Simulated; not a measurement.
**Electron–phonon scattering in ScOs2 (P6_3/mmc)**

How good a conductor is ScOs2 (P6_3/mmc) when only phonons scatter, and how much computing does the answer need?

Main program and level: unnamed code; DFT PBEsol, scalar-relativistic, plane waves, PAW; PAW set soft_1.

**Measured values to reproduce.**

For ScOs2 (arc-melted polycrystal), “Superconductivity in a breathing kagome metals ROs2 (R = Sc, Y, Lu)” (2023, pmc:10550963) gives, by low-temperature heat capacity in field: Sommerfeld coefficient γ (electronic specific heat coefficient per formula unit) 12.7 ± 0.2 mJ/(mol K²).

### Step 1. Starting point

It takes space group P6_3/mmc (No. 194, hexagonal). Conventional cell: a = 5.177 Å, b = 5.177 Å, c = 8.597 Å, α = 90.00°, β = 90.00°, γ = 120.00°. Sc has 12 Os at 3.03 to 3.08 Å and 4 Sc at 3.15 to 3.20 Å nearest. Os has 6 Os at 2.49 to 2.68 Å and 6 Sc at 3.03 to 3.08 Å nearest. Nearest to Os lie 6 Os at 2.65 Å and 6 Sc at 3.04 Å. Farther neighbours are not listed.

### Step 2. Relaxation

The structure is brought to rest under this functional.

Contents of input.yaml:

```yaml
crystal:
  lattice:
    - [5.1767744434, 0.0, 0.0]
    - [-2.5883872217, 4.4832181776, 0.0]
    - [0.0, 0.0, 8.59708894]
  atoms:
    - { symbol: Sc, position: [0.33333333, 0.66666667, 0.43298152] }
    - { symbol: Sc, position: [0.66666667, 0.33333333, 0.56701848] }
    - { symbol: Sc, position: [0.66666667, 0.33333333, 0.93298152] }
    - { symbol: Sc, position: [0.33333333, 0.66666667, 0.06701848] }
    - { symbol: Os, position: [0.17276552, 0.34553104, 0.75] }
    - { symbol: Os, position: [0.17276552, 0.82723448, 0.75] }
    - { symbol: Os, position: [0.34553104, 0.17276552, 0.25] }
    - { symbol: Os, position: [0.82723448, 0.65446896, 0.25] }
    - { symbol: Os, position: [0.65446896, 0.82723448, 0.75] }
    - { symbol: Os, position: [0.0, 0.0, 0.0] }
    - { symbol: Os, position: [0.82723448, 0.17276552, 0.25] }
    - { symbol: Os, position: [0.0, 0.0, 0.5] }
kpoints:
  mp_grid: { grid: [6, 6, 4] }
hamiltonian:
  xc: pbesol
  pseudopotentials: { kind: paw, paw: { folder: soft_1 }, xc_functional: pbe }
scf:
  occupations: { method: gaussian, width: 0.1 }
output:
  forces: true
  stress: true
  eigenvalues: true
relax:
  adjacent_minimum: "off"
  f_tol: 0.005
  max_steps: 80
  cell: { stress_tol: 0.05 }
```

The run is started by

```bash
$ dft run input.yaml --threads 8 --pin off --max-ram 20480MiB --backend cpu --events-out ev --progress --plain --runs-dir out
```

Numbers of over 12 decimals in the logs are rounded to 6 here.

What it wrote:

```text
Engine: dft, aarch64-unknown-linux-gnu
Pseudopotentials: kind: paw
Pseudopotential: Sc, paw, valence charge 11, recommended cutoff 420 eV (normal), soft_1/Sc.paw
Pseudopotential: Os, paw, valence charge 16, recommended cutoff 420 eV (normal), soft_1/Os.paw
Functional definition: PBEsol
  exchange = pbesol_x
  correlation = pbesol_c
Crystal: 12 atoms, lattice volume = 199.526 Å³
Basis set: ecut = 420 eV, 3887 PW (Γ), exchange–correlation on 72×72×120 points (8 copies of the dense FFT grid, shifted against one another)
Bands: 104, of which v1, the nominal top of the filled ones, is band 86 counted from 1 (85 counted from 0)
Symmetry: 24 space group operations
Space group: P63/mmc (ITA 194), of the structure as read, at distance tolerance 5.8e-5 Å
k-points: 21 of 144
Non-local potential: Sc, projectors of the file, l = 0: 3, l = 1: 2, l = 2: 3, l = 3: 1
Non-local potential: Os, projectors of the file, l = 0: 3, l = 1: 2, l = 2: 2, l = 3: 1
PAW form: soft (Blöchl's): semilocal exchange-correlation on the pseudo side does not see the compensation charge
PAW frozen core: Sc, regenerated for the run's functional, and the local potential with it (the file was generated under x = pbe(κ = 0.804, μ = 0.219515), c = pbe(β = 0.066725))
PAW frozen core: Os, regenerated for the run's functional, and the local potential with it (the file was generated under x = pbe(κ = 0.804, μ = 0.219515), c = pbe(β = 0.066725))
PAW one-centre angular grid: Sc, 590 points (default); XC on 64 Gauss nodes
PAW one-centre angular grid: Os, 590 points (default); XC on 64 Gauss nodes
Initial density: superposition of atomic densities (chi_scale 0.1, normalization cell, long waves kept (reshape's long-wave potential 0.00 eV rms))
Initial wavefunctions: pseudopotential atomic-orbital guess
Functional: x = pbesol(κ = 0.804, μ = 0.123457), c = pbesol(β = 0.046)
SCF iter   1: F=—  HF=-98479.514520 eV  |F-HF|=—  |Δ(HF+E_count)|=         —  Δρ=1.51e-1  dr2=1.08e2  ethr=3.10e-3  ⟨swp⟩=4.1  Hψ=6574  notcnv=0
preconditioner: auto → Kerker (q_TF=auto, 2.662 Å⁻¹)  [metal: Δε(μ)=0.005 eV  Ē_g=4.545 eV  σ=0.100 eV  W_gap=0.03  n_scr=66 (ndim 8)  ℏωp=22.9 eV  f_vac=0.000  D(μ)=19.71/eV (n_scr^D=250)]
SCF iter   2: F=—  HF=-98471.053787 eV  |F-HF|=—  |Δ(HF+E_count)|=    8.46e0  Δρ=7.22e-2  dr2=2.53e1  ethr=3.10e-3  ⟨swp⟩=2.0  Hψ=3471  notcnv=0  defer=173
SCF iter   3: F=—  HF=-98468.416904 eV  |F-HF|=—  |Δ(HF+E_count)|=    2.64e0  Δρ=1.39e-2  dr2=8.25e-1  ethr=3.10e-3  ⟨swp⟩=3.2  Hψ=4082  notcnv=0  defer=164
SCF iter   4: F=—  HF=-98468.286106 eV  |F-HF|=—  |Δ(HF+E_count)|=   1.31e-1  Δρ=3.11e-3  dr2=2.67e-2  ethr=4.80e-4  ⟨swp⟩=2.3  Hψ=2696  notcnv=0  defer=162
SCF iter   5: F=—  HF=-98468.281931 eV  |F-HF|=—  |Δ(HF+E_count)|=   4.17e-3  Δρ=8.39e-4  dr2=2.01e-3  ethr=1.55e-5  ⟨swp⟩=2.0  Hψ=2785  notcnv=0  defer=162
SCF iter   6: F=—  HF=-98468.281757 eV  |F-HF|=—  |Δ(HF+E_count)|=   1.73e-4  Δρ=1.92e-4  dr2=1.00e-4  ethr=1.17e-6  ⟨swp⟩=2.0  Hψ=2425  notcnv=0  defer=162
SCF iter   7: F=—  HF=-98468.281735 eV  |F-HF|=—  |Δ(HF+E_count)|=   2.22e-5  Δρ=2.91e-5  dr2=2.39e-6  ethr=5.82e-8  ⟨swp⟩=2.0  Hψ=3084  notcnv=0  defer=162
SCF iter   8: F=—  HF=-98468.281395 eV  |F-HF|=—  |Δ(HF+E_count)|=   3.40e-4  Δρ=7.14e-6  dr2=2.07e-7  ethr=1.39e-9  ⟨swp⟩=2.0  Hψ=3196  notcnv=0  defer=162
SCF iter   9: F=-98468.281395 eV  HF=-98468.281395 eV  |F-HF|=1.88e-8  |Δ(HF+E_count)|=   2.52e-8  Δρ=2.53e-6  dr2=2.40e-8  ethr=5.81e-11  ⟨swp⟩=10.6  Hψ=8155  notcnv=0
SCF 1 converged in 9 iterations: F = -98468.281395 eV  dr2 = 2.40e-8
  greatest PAW one-centre occupation: 1.000 electrons in one spin orbital (limit 2), on the Os atom at site 7 (counted from 0), in its partial waves of l = 0
relax step   1: F+E_penalty+E_count = -98468.28139523 eV  Δ(F+E_penalty+E_count) = +0.000e0 eV  max|allowed force component| = 3.815e-2 eV/Å  Δτ_max = 0.0000 Å  P = -5.222 GPa  Ω = 199.526 Å³  (9 SCF iters, dr2 threshold 1.00e-7 eV, accepted)
Crystal: 12 atoms, lattice volume = 186.929 Å³
Basis set: ecut = 420 eV, 3693 PW (Γ), exchange–correlation on 72×72×120 points (8 copies of the dense FFT grid, shifted against one another)
Initial density: handed on by an earlier stage of this run
Initial wavefunctions: those handed on with the density
iter 1 solved again at ethr=2.43e-4 eV; its pass at ethr=3.10e-3 eV (dr2=4.18e-1 eV) is discarded
SCF iter   1: F=—  HF=-98468.105847 eV  |F-HF|=—  |Δ(HF+E_count)|=         —  Δρ=9.41e-3  dr2=4.22e-1  ethr=2.43e-4  ⟨swp⟩=1.0  Hψ=10609  notcnv=0
preconditioner: auto → Kerker (q_TF=auto, 2.691 Å⁻¹)  [metal: Δε(μ)=0.008 eV  Ē_g=5.254 eV  σ=0.100 eV  W_gap=0.05  n_scr=66 (ndim 8)  ℏωp=23.7 eV  f_vac=0.000  D(μ)=11.92/eV (n_scr^D=134)]
SCF iter   2: F=—  HF=-98468.068059 eV  |F-HF|=—  |Δ(HF+E_count)|=   3.78e-2  Δρ=4.70e-3  dr2=1.17e-1  ethr=2.43e-4  ⟨swp⟩=1.0  Hψ=2184  notcnv=0
SCF iter   3: F=—  HF=-98468.053251 eV  |F-HF|=—  |Δ(HF+E_count)|=   1.48e-2  Δρ=6.48e-4  dr2=1.82e-3  ethr=6.82e-5  ⟨swp⟩=2.0  Hψ=2557  notcnv=0
SCF iter   4: F=—  HF=-98468.052921 eV  |F-HF|=—  |Δ(HF+E_count)|=   3.30e-4  Δρ=1.14e-4  dr2=1.61e-5  ethr=1.06e-6  ⟨swp⟩=2.0  Hψ=2974  notcnv=0
SCF iter   5: F=—  HF=-98468.052627 eV  |F-HF|=—  |Δ(HF+E_count)|=   2.94e-4  Δρ=1.90e-5  dr2=1.29e-6  ethr=9.35e-9  ⟨swp⟩=2.0  Hψ=3186  notcnv=0
SCF iter   6: F=-98468.052627 eV  HF=-98468.052627 eV  |F-HF|=8.26e-8  |Δ(HF+E_count)|=   2.50e-7  Δρ=5.19e-6  dr2=1.20e-7  ethr=6.98e-10  ⟨swp⟩=6.7  Hψ=7448  notcnv=0
SCF 2 converged in 6 iterations: F = -98468.052627 eV  dr2 = 1.20e-7
relax step   2: F+E_penalty+E_count = -98468.05262692 eV  Δ(F+E_penalty+E_count) = +2.288e-1 eV  max|allowed force component| = 2.255e-1 eV/Å  Δτ_max = 0.0054 Å  P = +12.115 GPa  Ω = 186.929 Å³  energy of the carried Pulay correction = +5.302e-3 eV  (6 SCF iters, dr2 threshold 1.20e-6 eV, rejected (line search))
Crystal: 12 atoms, lattice volume = 195.565 Å³
Basis set: ecut = 420 eV, 3851 PW (Γ), exchange–correlation on 72×72×120 points (8 copies of the dense FFT grid, shifted against one another)
iter 1 solved again at ethr=1.15e-4 eV; its pass at ethr=3.10e-3 eV (dr2=1.98e-1 eV) is discarded
SCF iter   1: F=—  HF=-98468.381688 eV  |F-HF|=—  |Δ(HF+E_count)|=         —  Δρ=6.46e-3  dr2=2.12e-1  ethr=1.15e-4  ⟨swp⟩=1.0  Hψ=10015  notcnv=0
preconditioner: auto → Kerker (q_TF=auto, 2.671 Å⁻¹)  [metal: Δε(μ)=0.007 eV  Ē_g=5.085 eV  σ=0.100 eV  W_gap=0.04  n_scr=66 (ndim 8)  ℏωp=23.1 eV  f_vac=0.000  D(μ)=12.59/eV (n_scr^D=134)]
SCF iter   2: F=—  HF=-98468.362230 eV  |F-HF|=—  |Δ(HF+E_count)|=   1.95e-2  Δρ=3.23e-3  dr2=5.93e-2  ethr=1.15e-4  ⟨swp⟩=1.0  Hψ=2184  notcnv=0
[...]
relax step   3: F+E_penalty+E_count = -98468.35430945 eV  Δ(F+E_penalty+E_count) = -7.291e-2 eV  max|allowed force component| = 1.140e-2 eV/Å  Δτ_max = 0.0013 Å  P = -0.417 GPa  Ω = 195.565 Å³  energy of the carried Pulay correction = +1.631e-3 eV  (8 SCF iters, accepted)
[...]
relax step   4: F+E_penalty+E_count = -98468.35491022 eV  Δ(F+E_penalty+E_count) = -6.008e-4 eV  max|allowed force component| = 1.282e-2 eV/Å  Δτ_max = 0.0005 Å  P = +0.016 GPa  Ω = 195.228 Å³  energy of the carried Pulay correction = +1.771e-3 eV  (6 SCF iters, dr2 threshold 5.71e-7 eV, accepted)
[...]
relax step   5: F+E_penalty+E_count = -98468.35492730 eV  Δ(F+E_penalty+E_count) = -1.707e-5 eV  max|allowed force component| = 8.395e-3 eV/Å  Δτ_max = 0.0003 Å  P = +0.010 GPa  Ω = 195.232 Å³  energy of the carried Pulay correction = +1.770e-3 eV  (6 SCF iters, dr2 threshold 1.03e-8 eV, accepted)
[...]
relax step   6: F+E_penalty+E_count = -98468.35494098 eV  Δ(F+E_penalty+E_count) = -1.368e-5 eV  max|allowed force component| = 3.012e-3 eV/Å  Δτ_max = 0.0005 Å  P = +0.003 GPa  Ω = 195.238 Å³  energy of the carried Pulay correction = +1.767e-3 eV  (6 SCF iters, dr2 threshold 4.40e-9 eV, accepted)
Initial wavefunctions: pseudopotential atomic-orbital guess (no wavefunctions were taken with the density)
iter 1 solved again at ethr=9.45e-8 eV; its pass at ethr=3.10e-3 eV (dr2=1.63e-4 eV) is discarded
SCF iter   1: F=—  HF=-98468.353406 eV  |F-HF|=—  |Δ(HF+E_count)|=         —  Δρ=4.75e-5  dr2=8.50e-7  ethr=9.45e-8  ⟨swp⟩=3.0  Hψ=11880  notcnv=0
preconditioner: auto → Kerker (q_TF=auto, 2.671 Å⁻¹)  [metal: Δε(μ)=0.015 eV  Ē_g=5.058 eV  σ=0.100 eV  W_gap=0.09  n_scr=66 (ndim 8)  ℏωp=23.2 eV  f_vac=0.000  D(μ)=12.61/eV (n_scr^D=134)]
SCF iter   2: F=—  HF=-98468.353094 eV  |F-HF|=—  |Δ(HF+E_count)|=   3.12e-4  Δρ=2.49e-5  dr2=2.06e-7  ethr=4.94e-10  ⟨swp⟩=2.2  Hψ=3540  notcnv=0
SCF iter   3: F=—  HF=-98468.353094 eV  |F-HF|=—  |Δ(HF+E_count)|=   7.97e-8  Δρ=2.00e-6  dr2=1.29e-9  ethr=1.20e-10  ⟨swp⟩=2.6  Hψ=3452  notcnv=0
iter 4 did not close the SCF: its close was put off for the readings that it lacked (scf_convergence_deferred on its scf_iter line)
SCF iter   4: F=-98468.353094 eV  HF=-98468.353094 eV  |F-HF|=2.91e-11  |Δ(HF+E_count)|=  6.55e-10  Δρ=1.46e-7  dr2=2.71e-11  ethr=1.00e-12  ⟨swp⟩=2.3  Hψ=3767  notcnv=0
iter 5 did not close the SCF: its close was put off for the readings that it lacked (scf_convergence_deferred on its scf_iter line)
SCF iter   5: F=-98468.353094 eV  HF=-98468.353094 eV  |F-HF|=0.00e0  |Δ(HF+E_count)|=  2.91e-11  Δρ=3.61e-8  dr2=3.54e-12  ethr=1.00e-12  ⟨swp⟩=1.0  Hψ=2184  notcnv=0
iter 6 did not close the SCF: its close was put off for the readings that it lacked (scf_convergence_deferred on its scf_iter line)
SCF iter   6: F=-98468.353094 eV  HF=-98468.353094 eV  |F-HF|=8.73e-11  |Δ(HF+E_count)|=  5.82e-11  Δρ=7.54e-9  dr2=2.67e-13  ethr=1.00e-12  ⟨swp⟩=1.0  Hψ=2184  notcnv=0
iter 7 did not close the SCF: its close was put off for the readings that it lacked (scf_convergence_deferred on its scf_iter line)
SCF iter   7: F=-98468.353094 eV  HF=-98468.353094 eV  |F-HF|=1.46e-11  |Δ(HF+E_count)|=  8.73e-11  Δρ=1.88e-9  dr2=6.10e-15  ethr=1.00e-12  ⟨swp⟩=1.0  Hψ=2184  notcnv=0
SCF iter   8: F=-98468.353094 eV  HF=-98468.353094 eV  |F-HF|=5.82e-11  |Δ(HF+E_count)|=    0.00e0  Δρ=4.11e-10  dr2=4.57e-16  ethr=1.00e-12  ⟨swp⟩=1.0  Hψ=4452  notcnv=0
SCF 7 converged in 8 iterations: F = -98468.353094 eV  dr2 = 4.57e-16
relax step   7: F+E_penalty+E_count = -98468.35309405 eV  Δ(F+E_penalty+E_count) = +1.847e-3 eV  max|allowed force component| = 2.826e-3 eV/Å  Δτ_max = 0.0000 Å  P = +0.009 GPa  Ω = 195.238 Å³  stress off target by 1.63e-2 GPa  SCF on the basis re-selected at this cell (its energy is not comparable with the rows above)  (8 SCF iters)
basis re-selected at this cell: Δ(F+E_penalty+E_count) = +1.847e-3 eV, ΔP = +0.006 GPa vs the last step (what re-selecting the basis moved, of the pressure what is left beyond the Pulay correction that the steps carried, after the strain that the cell walked since its last selection, with what the two solves' SCF thresholds leave and, on support functions, any second-order correction that the steps lacked; it is no m [...]
SCF converged after 8 iterations
Free energy (F): -98468.353094 eV
Harris-Foulkes:  -98468.353094 eV  (|F-HF|=5.82e-11)
Internal energy: -98468.290061 eV  (E = F + TS)
E sigma→0 (E₀):  -98468.321578 eV
Entropy (-TS):   -0.063033 eV (-5.253 meV/atom)
Fermi energy:    19.329963 eV
--- Per-component energies (eV) ---
  E_band       = -1559.745879
  E_kinetic    = 4763.190114
  E_local      = -12621.416376  (includes V_loc(G=0)·N_el)
  E_nonlocal   = 2171.521700
  E_hartree    = 4610.212650
  E_xc         = -2201.756006
  E_vxc        = -2389.204641  (∫ρ·V_xc dr)
  E_paw        = -75185.938055  (= ΣΔE_a)
  E_vpaw       = -2704.265742  (= ΣTr[D̂ρ^β])
  E_aug_tail   = 0.003767  (compensation charges beyond the density's cutoff)
  E_ewald      = -20006.607936
  E_core_change = 2.500082  (= ΣΔE_core)
  E_smearing   = -0.063033  (= −TS)
  E_closure    = 0.000000  (closes the sum)
  Σ components = -98468.353094   (vs F -98468.353094, Δ=0.00e0)
--- Forces (eV/Å), atoms counted from 1 ---
  atom   1  Sc    -0.00000000     0.00000000     0.00027945
  atom   2  Sc     0.00000000    -0.00000000    -0.00027945
  atom   3  Sc     0.00000000    -0.00000000     0.00027945
  atom   4  Sc    -0.00000000     0.00000000    -0.00027945
  atom   5  Os     0.00000000    -0.00282578     0.00000000
  atom   6  Os    -0.00244719     0.00141289     0.00000000
  atom   7  Os    -0.00244719    -0.00141289     0.00000000
  atom   8  Os    -0.00000000     0.00282578    -0.00000000
  atom   9  Os     0.00244719     0.00141289    -0.00000000
  atom  10  Os     0.00000000    -0.00000000     0.00000000
  atom  11  Os     0.00244719    -0.00141289     0.00000000
  atom  12  Os    -0.00000000    -0.00000000    -0.00000000
  max |Σ_I F_I| component: 4.77e-18 eV/Å
--- Stress (GPa, compression-positive) ---
        0.016309       0.000000      -0.000000
       -0.000000       0.016309      -0.000000
       -0.000000      -0.000000      -0.006244
  P = ⅓ Tr σ = 0.0088 GPa (0.088 kbar)
--- Band table (eV; the first three rows and the last of 21) ---
  k-point 0: bands = [... 82 lower, 19.1745, 19.2911, 19.3938, 19.3938, 19.4249, 19.5791, 19.8165, 19.9040, ... 14 higher]
  k-point 1: bands = [... 82 lower, 19.3103, 19.3103, 19.4468, 19.5558, 19.6471, 19.6471, 19.7591, 19.7591, ... 14 higher]
  k-point 2: bands = [... 82 lower, 19.3102, 19.3102, 19.5007, 19.5007, 19.7147, 19.7147, 19.7147, 19.7147, ... 14 higher]
  k-point 20: bands = [... 82 lower, 18.1315, 18.1315, 18.5167, 18.5167, 19.0413, 19.0413, 19.5246, 19.5246, ... 14 higher]
--- Relaxed structure (6 steps of the walk, 5 accepted, 1 SCFs on fresh bases) ---
  F+E_penalty+E_count = -98468.35309405 eV   max|allowed force component| = 2.826e-3 eV/Å   (the final SCF, on the basis selected at the relaxed cell)
  cell:  # Å, volume = 195.2377 Å³
    - [5.145184, 0, 0.0]
    - [-2.572592, 4.455860, 0.0]
    - [0.0, 0.0, 8.515913]
  atoms:
    - { symbol: Sc, position: [0.333333, 0.666667, 0.433021] }
    - { symbol: Sc, position: [0.666667, 0.333333, 0.566979] }
    - { symbol: Sc, position: [0.666667, 0.333333, 0.933021] }
    - { symbol: Sc, position: [0.333333, 0.666667, 0.066979] }
    - { symbol: Os, position: [0.172709, 0.345418, 0.750000] }
    - { symbol: Os, position: [0.172709, 0.827291, 0.750000] }
    - { symbol: Os, position: [0.345418, 0.172709, 0.250000] }
    - { symbol: Os, position: [0.827291, 0.654582, 0.250000] }
    - { symbol: Os, position: [0.654582, 0.827291, 0.750000] }
    - { symbol: Os, position: [0, 0, 0] }
    - { symbol: Os, position: [0.827291, 0.172709, 0.250000] }
    - { symbol: Os, position: [0, 0, 0.500000] }
```

Wall time 21 s (8 threads of Arm Neoverse V2, shared host); peak memory 1.3 GiB.

Step by step:

```
step  energy less that of the first step (eV)  largest force component (eV/Å)  pressure (GPa)  volume (Å³)
   1                                   0.0000                          0.0382           -5.22       199.53
   2                                   0.2288                          0.2255           12.12       186.93
   3                                  -0.0729                          0.0114           -0.42       195.56
   4                                  -0.0735                          0.0128            0.02       195.23
   5                                  -0.0735                          0.0084            0.01       195.23
   6                                  -0.0735                          0.0030            0.00       195.24
  7*                                  -0.0717                          0.0028            0.01       195.24
```

Relaxation steps marked * repeat the geometry before them on a plane-wave basis chosen anew for their cell, so energy and pressure can jump there. Relaxation step 2 was tried and not accepted.

Forces are held to the 24 operations that the run works with; a distortion that breaks them can't arise in this run.

```
conventional cell, symmetrised  before  after  change
                         a (Å)   5.177  5.145  -0.6 %
                         b (Å)   5.177  5.145  -0.6 %
                         c (Å)   8.597  8.516  -0.9 %
              volume (Å³/atom)   16.63  16.27  -2.1 %
```

Numbers from this step:

* pressure: 0.008791 GPa
* volume per atom: 16.27 Å³/atom
* metallic on mesh: yes
* gap on the k-mesh: 0 eV

The largest force is now 0.0028 eV/Å and the largest stress component 0.016 GPa.

[end of part 1 of 4]

[Logs are printed without paths, hosts, clocks, repeated set-up lines and the standing remarks that a program may print on its own settings, such as how far it seeks lower states.]

[Hosts, paths, dates, database ids (printed as entryN), source tags and the programs' standing remarks are cut or masked in the printed files.]
